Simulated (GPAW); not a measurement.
# S K-edge XANES of NbPS (Immm), part 2 of 3

What does one-electron theory with a core hole give for the S K edge of NbPS (Immm)?

GPAW 26.7.0; X-ray absorption from dipole matrix elements to empty bands, plane-wave PAW LDA.

So far. Step 2 (Ground state of the crystal): The mesh shows no gap, so the system is treated as a metal and the core electron is put at the Fermi level (neutral cell).

### 4. Spectrum with XCH, S atom 3

The holes are 5.8 Å apart. In GPAW the data set carries the hole's charge, so charge=0 means a charged cell and charge=-1 a neutral one. The excited electron is kept in the cell, where it fills the lowest empty states and screens the hole. After the field has converged, empty bands are computed with the density fixed and the dipole matrix elements are summed.

The absorber has 2 Nb at 2.59 Å and 2 Nb at 2.61 Å (distorted tetrahedral, site symmetry mm2).

Input file xas.py:

```python
import numpy as np
from ase import Atoms
from ase.parallel import parprint, paropen
from gpaw import GPAW, PW, FermiDirac, Mixer, MixerDif, setup_paths
from gpaw.test import gen
setup_paths.insert(0, '.')
gen('S', name='fch1s', xcname='LDA', corehole=(1, 0, 1), write_xml=True)
from gpaw.mpi import world
world.barrier()

atoms = Atoms('Nb4S4P4',
    cell=[[3.438, -4.725, 0],
     [3.438, 4.725, 0],
     [-1.719, 2.3625, 5.94]],
    scaled_positions=[[0.8732, 0.25, 0.2464],
     [0.3732, 0.75, 0.2464],
     [0.6268, 0.25, 0.7536],
     [0.1268, 0.75, 0.7536],
     [0.212, 0, 0.424],
     [0.712, 0.5, 0.424],
     [0.788, 0, 0.576],
     [0.288, 0.5, 0.576],
     [0.3675, 0.1325, 0],
     [0.8675, 0.6325, 0],
     [0.1325, 0.3675, 0],
     [0.6325, 0.8675, 0]],
    pbc=True)
atoms.calc = calc = GPAW(legacy_gpaw=True, mode=PW(430, force_complex_dtype=True), xc='LDA', setups={4: 'fch1s'},
    kpts={'size': (3, 3, 3), 'gamma': True}, occupations=FermiDirac(0.1),
    charge=-1, mixer=Mixer(0.1, 5, 50), maxiter=150,
    convergence={'density': 0.0001, 'eigenstates': 1e-6}, txt='scf.txt')
energy = atoms.get_potential_energy() + calc.get_reference_energy()
ef = calc.get_fermi_level()
out = dict(energy=energy, fermi=ef, forces=atoms.get_forces().tolist())
parprint(f'all-electron energy {energy:.4f} eV, Fermi level {ef:.4f} eV')
ev = np.array([[calc.get_eigenvalues(k, s) for k in range(len(calc.get_ibz_k_points()))] for s in range(calc.get_number_of_spins())])
out['homo'], out['lumo'], out['counts'] = ev[ev < ef].max(), ev[ev > ef].min(), sorted(set((ev < ef).sum((0, 2)).tolist()))
out['filled'] = (ev[:, 0] < ef).sum(1).tolist()

from ase.units import Ha
from gpaw.xas import dipole_matrix_elements
nb = int(calc.get_number_of_electrons() / 2) + 138
top, nb = nb, nb + 8 + nb // 12
nscf = calc.fixed_density(kpts={'size': (4, 4, 4), 'gamma': True}, nbands=nb,
    convergence={'bands': top, 'eigenstates': 5e-3}, maxiter=60, txt='nscf.txt')
cell = atoms.cell.array
ops = [cell.T @ U.T @ np.linalg.inv(cell.T) for U in nscf.wfs.kd.symmetry.op_scc]
E = np.arange(-6, 34, 0.1)
fwhm = np.interp(E, [4, 25], [0.9, 3.5])
Y, X, zero, highest = 0, 0, 1e9, 1e9
for spin in range(nscf.get_number_of_spins()):
    wfs = nscf.wfs
    mine = wfs.bd.get_slice()  # this rank's bands
    A = dipole_matrix_elements(wfs.setups[4])
    eps = np.zeros((wfs.kd.nibzkpts, nb))
    d = np.zeros((3, A.shape[1], wfs.kd.nibzkpts, nb), complex)
    for kpt in wfs.kpt_u:
        if kpt.s == spin and 4 in kpt.P_ani:
            eps[kpt.k, mine] = kpt.eps_n * Ha
            d[:, :, kpt.k, mine] = (kpt.weight * wfs.nspins / 2) ** 0.5 * np.inner(A, kpt.P_ani[4])
    world.sum(eps)
    world.sum(d)
    T = np.einsum('amkn,bmkn->abkn', d, d.conj()).real
    T = sum(np.einsum('ai,ijkn,bj->abkn', R, T, R) for R in ops) / len(ops)
    empty = eps > ef
    zero, highest = min(zero, eps[empty].min()), min(highest, eps[:, top - 1].min())
    lines = [(eps, T, empty)] if spin == 0 else lines + [(eps, T, empty)]
for eps, T, empty in lines:
    f = np.einsum('aakn->akn', T).reshape(3, -1)
    x = eps.ravel() - zero
    w = np.interp(x, E, fwhm) / 2.35482
    g = np.exp(-0.5 * ((E[:, None] - x) / w) ** 2) / (w * (2 * np.pi) ** 0.5)
    Y = Y + (f * empty.ravel()) @ g.T
    X = X + (f * ~empty.ravel()) @ g.T
out.update(E=E.round(2).tolist(), xas=Y.tolist(), xes=X.tolist(), zero=zero, valid=highest - zero, nk=len(eps), nb=nb)
for i in range(0, len(E), 10):
    parprint(f'{E[i]:7.2f}', *(f'{v:10.3e}' for v in Y[:, i]))
import json
with paropen('out.json', 'w') as f:
    json.dump(out, f)
```

On the command line:

```bash
$ OMP_NUM_THREADS=1 mpirun -n 4 gpaw python xas.py
```

Numbers of over 12 decimals in the logs are rounded to 6 here.

Log:

```text
Input parameters:
  charge: -1
  convergence: {density: 0.0001,
                eigenstates: 1e-06}
  kpts: {gamma: True,
         size: (3, 3, 3)}
  maxiter: 150
  mixer: {backend: pulay,
          beta: 0.1,
          method: separate,
          nmaxold: 5,
          weight: 50}
  mode: {ecut: 430.0,
         force_complex_dtype: True,
         name: pw}
  occupations: {fixmagmom: False,
                name: fermi-dirac,
                width: 0.1}
  setups: {4: fch1s}

Initialize ...

[... PAW data sets ...]

Reference energy: -493085.849371  # eV

Spin-paired calculation

[... convergence settings ...]
Symmetries present (total): 2
  [... symmetry matrices ...]

27 k-points: 3 x 3 x 3 Monkhorst-Pack grid
10 k-points in the irreducible part of the Brillouin zone
       k-points in crystal coordinates                weights
   0:     0.00000000    0.00000000    0.00000000          1/27
   1:     0.00000000    0.00000000    0.33333333          2/27
   2:     0.00000000    0.33333333    0.00000000          2/27
   3:     0.00000000    0.33333333    0.33333333          4/27
   4:     0.33333333   -0.33333333    0.00000000          4/27
   5:     0.33333333   -0.33333333    0.33333333          2/27
   6:     0.33333333    0.00000000    0.00000000          4/27
   7:     0.33333333    0.00000000    0.33333333          2/27
   8:     0.33333333    0.33333333    0.00000000          4/27
   9:     0.33333333    0.33333333    0.33333333          2/27

Wave functions: Plane wave expansion
  Cutoff energy: 430.000 eV
  Number of coefficients (min, max): 3881, 3926
  Pulay-stress correction: 0.000000 eV/Ang^3 (de/decut=0.000000)
  Using FFTW library
  Wavefunction extrapolation:
    Improved wavefunction reuse through dual PAW basis

Occupation numbers: Fermi-Dirac:
  width: 0.1000  # eV

Eigensolver
   Davidson(niter=2)

Densities:
  Coarse grid: 32*28*32 grid
  Fine grid: 64*56*64 grid
  Total Charge: 0.000000

Density mixing:
  Method: separate
  Backend: pulay
  Linear mixing parameter: 0.1
  old densities: 5
  Width of damping distribution: 1.1
  Damping of long wavelength oscillations: 50

[... Hamiltonian set-up ...]
Number of atoms: 12
Number of atomic orbitals: 84
Number of bands in calculation: 63
Number of valence electrons: 97
Bands to converge: occupied

... initialized

Initializing position-dependent things.

Density initialized from atomic densities
Creating initial wave functions:
  63 bands from LCAO basis set

                Nb

              S
             Nb

         S S     SNb

             P        P
               Nb
            P       P

Atomic positions and initial magnetic moments

Positions:
   0 Nb     3.438000   -2.362500    1.463616    ( 0.0000,  0.0000,  0.0000)
   1 Nb     3.438000    2.362500    1.463616    ( 0.0000,  0.0000,  0.0000)
   2 Nb     1.719000   -0.000000    4.476384    ( 0.0000,  0.0000,  0.0000)
   3 Nb     1.719000    4.725000    4.476384    ( 0.0000,  0.0000,  0.0000)
   4 S      0.000000    0.000000    2.518560    ( 0.0000,  0.0000,  0.0000)
   5 S      3.438000    0.000000    2.518560    ( 0.0000,  0.0000,  0.0000)
   6 S      1.719000   -2.362500    3.421440    ( 0.0000,  0.0000,  0.0000)
   7 S      1.719000    2.362500    3.421440    ( 0.0000,  0.0000,  0.0000)
   8 P      1.719000   -1.110375    0.000000    ( 0.0000,  0.0000,  0.0000)
   9 P      5.157000   -1.110375    0.000000    ( 0.0000,  0.0000,  0.0000)
  10 P      1.719000    1.110375    0.000000    ( 0.0000,  0.0000,  0.0000)
  11 P      5.157000    1.110375    0.000000    ( 0.0000,  0.0000,  0.0000)

Unit cell:
           periodic     x           y           z      points  spacing
  1. axis:    yes    3.438000   -4.725000    0.000000    32     0.1574
  2. axis:    yes    3.438000    4.725000    0.000000    28     0.1986
  3. axis:    yes   -1.719000    2.362500    5.940000    32     0.1856

  Lengths:   5.843412   5.843412   6.619665
  Angles:   82.195190 116.191177 107.919301

Effective grid spacing dv^(1/3) = 0.1888

iter:   1  -119.515471
iter:   2  -115.753486   -0.86  -1.05
iter:   3  -111.778660   -0.52  -1.13
iter:   4  -112.053927   -2.01  -1.33
iter:   5  -111.401066   -1.22  -1.37
iter:   6  -111.346512   -2.27  -1.80
iter:   7  -111.317460   -2.49  -1.95
iter:   8  -111.303624c  -2.77  -2.18
iter:   9  -111.298443c  -3.90  -2.63
iter:  10  -111.298705c  -3.56  -2.81
iter:  11  -111.297214c  -4.46  -2.93
iter:  12  -111.297337c  -4.87  -3.22
iter:  13  -111.297321c  -5.75  -3.41
iter:  14  -111.297216c  -5.81  -3.48
iter:  15  -111.297220c  -6.25c -3.62
iter:  16  -111.297059c  -5.55  -3.64
iter:  17  -111.297125c  -6.46c -3.85
iter:  18  -111.297160c  -6.71c -4.02c

Converged after 18 iterations.

Dipole moment: (-0.031480, 0.043265, -0.026043) |e|*Ang

Energy contributions relative to reference atoms: (reference = -493085.849371)

Kinetic:        +57.650374
Potential:      -74.966639
External:        +0.000000
XC:             -93.145305
Entropy (-ST):   -0.239532
Local:           -0.715824
SIC:             +0.000000
--------------------------
Free energy:   -111.416926
Extrapolated:  -111.297160

Showing only first 2 kpts
 Kpt  Band  Eigenvalues  Occupancy
  0    46      9.32907    1.99990
  0    47     10.29614    1.13192
  0    48     10.31302    1.04827
  0    49     10.35988    0.81609

  1    46      8.97131    2.00000
  1    47     10.05183    1.87505
  1    48     10.26378    1.28624
[...]
Fermi level: 10.32268

No gap
No difference between direct/indirect transitions

Forces in eV/Ang:
  0 Nb   -0.06193    0.73711   -0.23527
  1 Nb    0.06193   -0.73711   -0.23527
  2 Nb    0.58360   -0.04501    0.59621
  3 Nb   -0.58360    0.04501    0.59621
  4 S     0.00000    0.00000   -0.09499
  5 S     0.00000    0.00000    0.24093
  6 S     0.00000    0.00000   -0.30353
  7 S     0.00000    0.00000   -0.28122
  8 P     0.03399   -0.54219   -0.04710
  9 P    -0.03812   -0.61362   -0.09460
 10 P     0.03812    0.61362   -0.09460
 11 P    -0.03399    0.54219   -0.04710
Scalar-relativistic atomic LDA calculation for S (Sulfur, Z=16)
Core hole in 1s state (1s occupation: 1.0)
450 radial gridpoints.
|------------------------------------------------|
|------------------------------------------------|
[... the atom generator's iteration count ...]

Energy contributions:
-------------------------
Kinetic:     +307.027779
XC:           -20.036781
Potential:   -593.463960
-------------------------
Total:       -306.472962

state      eigenvalue         ekin         rmax
-----------------------------------------------
1s^1.0 :   -94.587655   125.271961        0.063
2s^2.0 :    -9.346963    20.537295        0.374
2p^6.0 :    -7.528664    20.376522        0.303
3s^2.0 :    -1.141348     3.532854        1.290
3p^4.0 :    -0.722112     2.839097        1.384
-----------------------------------------------
(units: Bohr and Hartree)

Generating PAW setup
Kinetic energy of the core from tauc = 289.375410
Cutoffs:
rc(s)=1.840
rc(p)=1.850
rc(d)=1.700
rc(vbar)=1.720
rc(comp)=1.430
rc(nct)=1.850

Kinetic energy of the core states: 288.605682
Charge: 1.0
Core electrons: 9.0
Valence electrons: 6.0
Pseudo-core charge: 0.024693
Shape function alpha=4.890
Pseudo-electron charge 6.344591
state    eigenvalue         norm
--------------------------------
3s(2) :    -1.141348     1.235204
*s    :    -0.141348
3p(4) :    -0.722112     0.962372
*p    :     0.277888
*d    :     0.000000
--------------------------------

Diagonalizing with gridspacing h=0.050

state   all-electron     PAW
-------------------------------
3s:      -1.141348    -1.142157
3p:      -0.722112    -0.722797
*d:                   -0.153507
*f:                   -0.016109
-------------------------------
<dir> UserWarning: Initial realspace grid (28,28,32) inconsistent with symmetries.
  warnings.warn(
<dir> UserWarning: Using symmetrized grid: (32,28,32).

  warnings.warn('Using symmetrized grid: ({},{},{}).\n'.format(*N_c))
<dir> UserWarning: Initial realspace grid (28,28,32) inconsistent with symmetries.
  warnings.warn(
<dir> UserWarning: Using symmetrized grid: (32,28,32).

  warnings.warn('Using symmetrized grid: ({},{},{}).\n'.format(*N_c))
<dir> UserWarning: Initial realspace grid (28,28,32) inconsistent with symmetries.
  warnings.warn(
<dir> UserWarning: Using symmetrized grid: (32,28,32).

  warnings.warn('Using symmetrized grid: ({},{},{}).\n'.format(*N_c))
<dir> UserWarning: Initial realspace grid (28,28,32) inconsistent with symmetries.
  warnings.warn(
<dir> UserWarning: Using symmetrized grid: (32,28,32).

  warnings.warn('Using symmetrized grid: ({},{},{}).\n'.format(*N_c))
all-electron energy -493197.1465 eV, Fermi level 10.3227 eV
[...]
31.00  1.824e-06  2.494e-06  2.567e-06
  32.00  1.909e-06  2.738e-06  2.481e-06
  33.00  1.992e-06  2.886e-06  2.366e-06
```

Run time: 61 s. Hardware: 4 MPI ranks of AMD EPYC 9R14 (Zen 4), shared host; peak memory 0.42 GiB; 4 min of CPU time.

The S K spectrum, S atom 3, excited-electron core hole (neutral cell) (energy from the lowest empty level; intensity scaled to a mean of 1 over the first 20 eV; polarised curves are means over the symmetry-equivalent atoms):

| E (eV) | isotropic | ε ∥ x | ε ∥ y | ε ∥ z |
| --- | --- | --- | --- | --- |
| -2.0 | 0.00 | 0.00 | 0.00 | 0.00 |
| -1.5 | 0.00 | 0.00 | 0.00 | 0.00 |
| -1.0 | 0.00 | 0.00 | 0.00 | 0.00 |
| -0.5 | 0.07 | 0.07 | 0.11 | 0.04 |
| 0.0 | 0.37 | 0.31 | 0.57 | 0.24 |
| 0.5 | 0.65 | 0.51 | 0.98 | 0.46 |
| 1.0 | 1.07 | 0.92 | 1.39 | 0.92 |
| 1.5 | 1.87 | 1.76 | 1.97 | 1.89 |
| 2.0 | 2.13 | 1.76 | 2.06 | 2.59 |
| 2.5 | 1.98 | 1.04 | 2.14 | 2.76 |
| 3.0 | 1.59 | 0.68 | 1.91 | 2.18 |
| 3.5 | 1.06 | 0.44 | 1.27 | 1.47 |
| 4.0 | 0.75 | 0.46 | 0.94 | 0.87 |
| 4.5 | 0.54 | 0.43 | 0.73 | 0.45 |
| 5.0 | 0.45 | 0.46 | 0.47 | 0.43 |
| 5.5 | 0.50 | 0.55 | 0.39 | 0.56 |
| 6.0 | 0.59 | 0.73 | 0.43 | 0.62 |
| 6.5 | 0.67 | 0.86 | 0.50 | 0.65 |
| 7.0 | 0.74 | 0.86 | 0.56 | 0.79 |
| 7.5 | 0.85 | 0.92 | 0.64 | 1.00 |
| 8.0 | 0.97 | 1.04 | 0.75 | 1.13 |
| 8.5 | 1.03 | 1.13 | 0.87 | 1.09 |
| 9.0 | 1.05 | 1.15 | 1.01 | 0.99 |
| 9.5 | 1.09 | 1.10 | 1.22 | 0.94 |
| 10.0 | 1.15 | 1.07 | 1.42 | 0.96 |
| 10.5 | 1.20 | 1.09 | 1.48 | 1.02 |
| 11.0 | 1.19 | 1.11 | 1.38 | 1.06 |
| 11.5 | 1.12 | 1.08 | 1.25 | 1.02 |
| 12.0 | 1.05 | 1.01 | 1.22 | 0.92 |
| 12.5 | 1.00 | 0.96 | 1.23 | 0.82 |
| 13.0 | 0.96 | 0.92 | 1.20 | 0.77 |
| 13.5 | 0.92 | 0.90 | 1.08 | 0.78 |
| 14.0 | 0.87 | 0.86 | 0.92 | 0.82 |
| 14.5 | 0.82 | 0.82 | 0.77 | 0.88 |
| 15.0 | 0.81 | 0.81 | 0.67 | 0.95 |
| 15.5 | 0.83 | 0.84 | 0.64 | 1.02 |
| 16.0 | 0.89 | 0.92 | 0.66 | 1.07 |
| 16.5 | 0.95 | 1.02 | 0.71 | 1.11 |
| 17.0 | 1.00 | 1.11 | 0.77 | 1.11 |
| 17.5 | 1.02 | 1.16 | 0.82 | 1.08 |
| 18.0 | 1.01 | 1.16 | 0.85 | 1.02 |
| 18.5 | 0.98 | 1.12 | 0.86 | 0.98 |
| 19.0 | 0.95 | 1.05 | 0.87 | 0.94 |
| 19.5 | 0.94 | 0.98 | 0.89 | 0.94 |
| 20.0 | 0.94 | 0.93 | 0.94 | 0.95 |
| 20.5 | 0.96 | 0.90 | 1.01 | 0.97 |
| 21.0 | 0.99 | 0.91 | 1.09 | 0.98 |
| 21.5 | 1.02 | 0.93 | 1.14 | 0.99 |
| 22.0 | 1.04 | 0.96 | 1.16 | 0.98 |
| 22.5 | 1.04 | 0.99 | 1.16 | 0.96 |
| 23.0 | 1.02 | 1.02 | 1.13 | 0.93 |
| 23.5 | 1.01 | 1.03 | 1.10 | 0.90 |
| 24.0 | 0.99 | 1.02 | 1.07 | 0.87 |
| 24.5 | 0.97 | 1.01 | 1.03 | 0.85 |
| 25.0 | 0.94 | 1.00 | 1.00 | 0.84 |
| 25.5 | 0.92 | 0.97 | 0.96 | 0.83 |
| 26.0 | 0.90 | 0.94 | 0.92 | 0.83 |
| 26.5 | 0.88 | 0.91 | 0.88 | 0.84 |
| 27.0 | 0.86 | 0.87 | 0.86 | 0.86 |
| 27.5 | 0.85 | 0.84 | 0.84 | 0.89 |
| 28.0 | 0.85 | 0.80 | 0.83 | 0.91 |
| 28.5 | 0.85 | 0.77 | 0.84 | 0.94 |
| 29.0 | 0.85 | 0.74 | 0.85 | 0.96 |
| 29.5 | 0.86 | 0.72 | 0.86 | 0.98 |
| 30.0 | 0.87 | 0.71 | 0.89 | 1.00 |
| 30.5 | 0.88 | 0.70 | 0.93 | 1.00 |
| 31.0 | 0.89 | 0.71 | 0.97 | 1.00 |
| 31.5 | 0.91 | 0.72 | 1.02 | 0.99 |

Main maxima below 24 eV (height): 1.9 eV (2.14), 10.7 eV (1.20), 17.6 eV (1.02) and 22.2 eV (1.04). A K edge sees empty p states; the first features are S p mixed into the empty d states of the Nb neighbours, and the broad ones above probably into the cations' higher empty bands.

The total-energy difference is 2473.80 eV. One term is added: -16.82 eV, since the hole is spin-paired here and a spin-polarised one costs that much less in the free atom (computed apart). The photon energy is then 2456.98 eV. The functional leaves an error in such absolute values: in the free atom LDA prices this hole 9.1 eV below PBE (computed apart), and PBE is itself good to a few eV.

### 5. Cell without a hole, the energy reference

The cell and mesh change for the next run, so it gets a reference energy of its own.

Input file scf.py:

```python
import numpy as np
from ase import Atoms
from ase.parallel import parprint, paropen
from gpaw import GPAW, PW, FermiDirac, Mixer, MixerDif, setup_paths
from gpaw.test import gen
setup_paths.insert(0, '.')
gen('S', name='nch1s', xcname='LDA', corehole=(1, 0, 0), write_xml=True)
from gpaw.mpi import world
world.barrier()

atoms = Atoms('Nb2S2P2',
    cell=[[-3.438, 0, 0],
     [0, 4.725, 0],
     [1.719, -2.3625, -5.94]],
    scaled_positions=[[0.8768, 0.3768, 0.7536],
     [0.1232, 0.6232, 0.2464],
     [0.788, 0.788, 0.576],
     [0.212, 0.212, 0.424],
     [0.5, 0.765, 0],
     [0.5, 0.235, 0]],
    pbc=True)
atoms.calc = calc = GPAW(legacy_gpaw=True, mode=PW(430, force_complex_dtype=True), xc='LDA', setups={2: 'nch1s'},
    kpts={'size': (5, 5, 5), 'gamma': True}, occupations=FermiDirac(0.1),
    charge=0, mixer=Mixer(0.1, 5, 50), maxiter=150,
    convergence={'density': 0.0001, 'eigenstates': 1e-6}, txt='scf.txt')
energy = atoms.get_potential_energy() + calc.get_reference_energy()
ef = calc.get_fermi_level()
out = dict(energy=energy, fermi=ef, forces=atoms.get_forces().tolist())
parprint(f'all-electron energy {energy:.4f} eV, Fermi level {ef:.4f} eV')
ev = np.array([[calc.get_eigenvalues(k, s) for k in range(len(calc.get_ibz_k_points()))] for s in range(calc.get_number_of_spins())])
out['homo'], out['lumo'], out['counts'] = ev[ev < ef].max(), ev[ev > ef].min(), sorted(set((ev < ef).sum((0, 2)).tolist()))
out['filled'] = (ev[:, 0] < ef).sum(1).tolist()
import json
with paropen('out.json', 'w') as f:
    json.dump(out, f)
```

On the command line:

```bash
$ OMP_NUM_THREADS=1 mpirun -n 4 gpaw python scf.py
```

Log:

```text
Input parameters:
  convergence: {density: 0.0001,
                eigenstates: 1e-06}
  kpts: {gamma: True,
         size: (5, 5, 5)}
  maxiter: 150
  mixer: {backend: pulay,
          beta: 0.1,
          method: separate,
          nmaxold: 5,
          weight: 50}
  mode: {ecut: 430.0,
         force_complex_dtype: True,
         name: pw}
  occupations: {fixmagmom: False,
                name: fermi-dirac,
[...]
warnings.warn('Using symmetrized grid: ({},{},{}).\n'.format(*N_c))
<dir> UserWarning: Using symmetrized grid: (32,32,32).

  warnings.warn('Using symmetrized grid: ({},{},{}).\n'.format(*N_c))
<dir> UserWarning: Initial realspace grid (18,24,32) inconsistent with symmetries.
  warnings.warn(
<dir> UserWarning: Using symmetrized grid: (32,32,32).

  warnings.warn('Using symmetrized grid: ({},{},{}).\n'.format(*N_c))
all-electron energy -247835.4961 eV, Fermi level 10.1972 eV
[key lines of the parts left out:]
Converged after 17 iterations.
Dipole moment: (-0.000000, 0.000000, -0.000000) |e|*Ang
Free energy:    -50.105754
Fermi level: 10.19715
```

Run time: 15 s. Hardware: 4 MPI ranks; peak memory 0.24 GiB; 58 s of CPU time.

(Continued in part 3 of 3.)

[Banner, clock and machine lines of the logs are left out without a mark of their own.]

[Logs are printed without paths, hosts, clocks, repeated set-up lines and the standing remarks that a program may print on its own settings, such as how far it seeks lower states.]

[Hosts, paths, dates, database ids (printed as entryN), source tags and the programs' standing remarks are cut or masked in the printed files.]

[Lists of maxima count a maximum above −3 eV only where it reaches 4 % of the highest in the window and stands out from its surroundings by 2 % of it (1.5 % where it reaches 55 %); shoulders and weaker maxima are passed over, and of the rest the first, up to two pre-edge ones and the few strongest are named.]
